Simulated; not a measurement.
# Cost against accuracy in the optics of Ti

Aim: to see which settings the spectrum of Ti depends on, and what each costs.

Program: an electronic-structure code. Level of theory: DFT, PBE, plane-wave PAW, default files, scalar-relativistic, independent-particle optical response without local fields. Results are calculated unless marked as measured.

Most raw output is cut from this account.

### 1. Set-up

Symmetry: P6_3/mmc, No. 194, hexagonal system. Conventional cell: a = 2.950 Å, b = 2.950 Å, c = 4.680 Å, α = 90.00°, β = 90.00°, γ = 120.00°. Nearest to Ti lie 12 Ti at 2.89 to 2.95 Å.

### 2. Spectrum

The spectrum is a sum over vertical transitions between filled and empty bands at the fixed density, so many empty bands are needed.

Contents of input.yaml:

```yaml
crystal:
  lattice:
    - [2.95, 0.0, 0.0]
    - [-1.475, 2.5547749412, 0.0]
    - [0.0, 0.0, 4.68]
  atoms:
    - { symbol: Ti, position: [0.6666666667, 0.3333333333, 0.75] }
    - { symbol: Ti, position: [0.3333333333, 0.6666666667, 0.25] }
kpoints:
  mp_grid: { grid: [11, 11, 6] }
scf:
  occupations: { method: fermi_dirac, width: 0.05 }
hamiltonian:
  xc: pbe
  pseudopotentials: { kind: paw }
output:
  optics:
    e_range: [0, 20]
    de: 0.05
    sigma: 0.15
    drude_damping: 0.1
    nscf_kmesh: { grid: [15, 15, 7] }
    bands: { spectra_wanted_up_to: 20 }
```

Run with:

```sh
$ dft run input.yaml --threads 4 --pin off --max-ram 8192MiB --backend cpu --events-out ev --progress --plain --runs-dir out
```

The job ended after 21 s (4 threads of Intel Xeon Platinum 8488C (Sapphire Rapids), shared host; peak memory 1.1 GiB).

Numbers from this step:

| Quantity | Value |
| --- | --- |
| main peak of the optical conductivity above 1 eV, first axis | 1.825 eV |
| centre of weight of the strongest loss peak in the window | 16.84 eV |
| Drude plasma energy, first axis | 3.763 eV |
| bands summed | 36 |
| spectra valid up to | 25.28 eV |
| program's estimate of the k-sum error in Im epsilon | 0.48 % |
| electrons in the f-sum | 15.05 |

The Im ε has structure finer than the step of the table below, so its rows give means over 1 eV, whole bins alone (the curve runs from 0.3 to 20 eV). Peaks (eV: height): E ∥ x or y 0.8: 45.3, 6.5: 7.61; E ∥ z 0.6: 119, 1.4: 60.4.

Table of Im ε by photon energy; means over each step:

| photon energy (eV) | E ∥ x or y | E ∥ z |
| --- | --- | --- |
| 1 | 39.8 | 65.7 |
| 2 | 31.5 | 25.3 |
| 3 | 16.7 | 18.4 |
| 4 | 13.1 | 12.7 |
| 5 | 3.37 | 3.84 |
| 6 | 3.50 | 4.42 |
| 7 | 4.16 | 2.71 |
| 8 | 1.29 | 1.07 |
| 9 | 1.86 | 2.27 |
| 10 | 2.85 | 1.98 |
| 11 | 2.19 | 2.25 |
| 12 | 1.34 | 1.19 |
| 13 | 1.07 | 0.660 |
| 14 | 0.855 | 0.789 |
| 15 | 0.661 | 0.710 |
| 16 | 0.513 | 0.615 |
| 17 | 0.376 | 0.360 |
| 18 | 0.309 | 0.294 |
| 19 | 0.268 | 0.210 |

### 3. Functional LDA

The cell stays as it is, so only the potential changes with the functional.

This step: DFT, LDA, plane-wave PAW, default files, scalar-relativistic, independent-particle optical response without local fields.

Changes to input.yaml since step 2:

```diff
@@ -13,3 +13,3 @@
 hamiltonian:
-  xc: pbe
+  xc: lda
   pseudopotentials: { kind: paw }
```

It took 39 s on 4 threads; peak memory 1.1 GiB.

Numbers from this step:

```
main peak of the optical conductivity above 1 eV, first axis : 1.791 eV
centre of weight of the strongest loss peak in the window    : 16.77 eV
Drude plasma energy, first axis                              : 3.787 eV
spectra valid up to                                          : 25.22 eV
program's estimate of the k-sum error in Im epsilon          : 0.08 %
electrons in the f-sum                                       : 15.01
```

The Im ε, E ∥ x or y has structure finer than the step of the table below, so its rows give means over 0.5 eV, whole bins alone (the curve runs from 0.3 to 20 eV). Peaks (eV: height): base run 0.75: 45.3, 6.55: 7.61; functional LDA 0.70: 50.1.

The runs together, line E ∥ x or y. Table of Im ε, E ∥ x or y by photon energy; means over each step:

| photon energy (eV) | base run | functional LDA |
| --- | --- | --- |
| 1.0 | 41.5 | 44.6 |
| 1.5 | 35.6 | 37.8 |
| 2.0 | 33.0 | 32.6 |
| 2.5 | 20.8 | 20.3 |
| 3.0 | 16.2 | 16.4 |
| 3.5 | 15.9 | 16.0 |
| 4.0 | 14.4 | 14.2 |
| 4.5 | 6.32 | 5.90 |
| 5.0 | 3.13 | 3.00 |
| 5.5 | 2.24 | 2.18 |
| 6.0 | 3.03 | 3.24 |
| 6.5 | 6.39 | 6.32 |
| 7.0 | 3.55 | 3.30 |
| 7.5 | 2.40 | 2.32 |
| 8.0 | 1.12 | 1.07 |
| 8.5 | 0.758 | 0.741 |
| 9.0 | 1.90 | 1.89 |
| 9.5 | 2.76 | 2.79 |
| 10.0 | 2.95 | 2.86 |
| 10.5 | 2.67 | 2.56 |
| 11.0 | 2.20 | 2.11 |
| 11.5 | 1.70 | 1.63 |
| 12.0 | 1.32 | 1.27 |
| 12.5 | 1.09 | 1.05 |
| 13.0 | 1.08 | 1.04 |
| 13.5 | 1.01 | 1.00 |
| 14.0 | 0.841 | 0.861 |
| 14.5 | 0.742 | 0.748 |
| 15.0 | 0.661 | 0.660 |
| 15.5 | 0.584 | 0.583 |
| 16.0 | 0.516 | 0.517 |
| 16.5 | 0.433 | 0.437 |
| 17.0 | 0.375 | 0.378 |
| 17.5 | 0.331 | 0.328 |
| 18.0 | 0.314 | 0.316 |
| 18.5 | 0.281 | 0.282 |
| 19.0 | 0.272 | 0.271 |
| 19.5 | 0.239 | 0.235 |

The conductivity's main peak above 1 eV goes from 1.83 to 1.79 eV, the Drude plasma energy along the first axis goes from 3.76 to 3.79 eV and the centre of weight of the strongest loss peak stays at 16.8 eV, at 1.8 times the base run's time.

### 4. Functional r2SCAN

The geometry of step 2 again, with the functional and the cutoff changed.

One rung up from the GGA: a meta-GGA.

This step: DFT, r2SCAN, plane-wave PAW, default files, scalar-relativistic, independent-particle optical response without local fields.

Changes to input.yaml since step 3:

```diff
@@ -13,3 +13,3 @@
 hamiltonian:
-  xc: lda
+  xc: r2scan
   pseudopotentials: { kind: paw }
```

Total energies of two functionals don't compare. The cutoff isn't typed and follows the default for these files.

Elapsed: 31 s, on 4 threads; peak memory 1.3 GiB; 1.9 min of CPU time.

This step gave:

* main peak of the optical conductivity above 1 eV, first axis: 1.995 eV
* Drude plasma energy, first axis: 3.793 eV
* spectra valid up to: 26.82 eV
* program's estimate of the k-sum error in Im epsilon: 0.54 %
* electrons in the f-sum: 15.80

The Im ε, E ∥ x or y has structure finer than the step of the table below, so its rows give means over 1 eV, whole bins alone (the curve runs from 0.3 to 20 eV). Peaks (eV: height): base run 0.8: 45.3, 6.5: 7.61; functional r2SCAN 0.8: 34.5, 1.9: 35.5, 7.0: 7.53.

The runs together, line E ∥ x or y. Im ε, E ∥ x or y against photon energy; means over each step:

| photon energy (eV) | base run | functional r2SCAN |
| --- | --- | --- |
| 1 | 39.8 | 30.9 |
| 2 | 31.5 | 30.3 |
| 3 | 16.7 | 16.8 |
| 4 | 13.1 | 14.3 |
| 5 | 3.37 | 5.01 |
| 6 | 3.50 | 2.36 |
| 7 | 4.16 | 5.17 |
| 8 | 1.29 | 2.07 |
| 9 | 1.86 | 0.921 |
| 10 | 2.85 | 2.68 |
| 11 | 2.19 | 2.78 |
| 12 | 1.34 | 1.85 |
| 13 | 1.07 | 1.17 |
| 14 | 0.855 | 1.01 |
| 15 | 0.661 | 0.743 |
| 16 | 0.513 | 0.603 |
| 17 | 0.376 | 0.465 |
| 18 | 0.309 | 0.349 |
| 19 | 0.268 | 0.294 |

The conductivity's main peak above 1 eV goes from 1.83 to 1.99 eV and the Drude plasma energy along the first axis goes from 3.76 to 3.79 eV, at 1.4 times the base run's time.

### 5. The ladder

Times are for 4 threads of Intel Xeon Platinum 8488C (Sapphire Rapids), shared host. The series side by side:

| no. | run | main peak of the optical conductivity above 1 eV, first axis (eV) | Drude plasma energy, first axis (eV) | time | memory (GiB) |
| --- | --- | --- | --- | --- | --- |
| 1 | spectrum | 1.825 | 3.763 | 21 s | 1.1 |
| 2 | functional LDA | 1.791 | 3.787 | 39 s | 1.1 |
| 3 | functional r2SCAN | 1.995 | 3.793 | 31 s | 1.3 |

### 6. Summary of results

| Quantity | Value |
| --- | --- |
| main peak of the optical conductivity above 1 eV, first axis | 1.83 eV |
| Drude plasma energy, first axis | 3.76 eV |
| centre of weight of the strongest loss peak in the window, first axis | 16.8 eV |

What this shows: The Drude plasma energy along the first axis changes by under 1 % in “functional r2SCAN” and “functional LDA”. Along x the bare Drude plasma energy is 3.8 eV; Re ε first rises through zero at 0.50 eV, far lower, because interband transitions screen the carriers. Im ε is 36 there, so the loss peak at that energy is weak. In the base run ε includes the program's bounded estimate of what the bands above those summed add. The carriers' damping of 0.1 eV is typed, not computed; at 0.8 eV the carriers give 6 % of Im ε along the first axis; the rest comes from the sum over bands, which at low energy also holds close bands and the noise of the mesh. The Fermi-Dirac width of 0.05 eV acts as an electron temperature of 580 K in the carriers' term.

[Logs are printed without paths, hosts, clocks, repeated set-up lines and the standing remarks that a program may print on its own settings, such as how far it seeks lower states.]

[Hosts, paths, dates, database ids (printed as entryN), source tags and the programs' standing remarks are cut or masked in the printed files.]
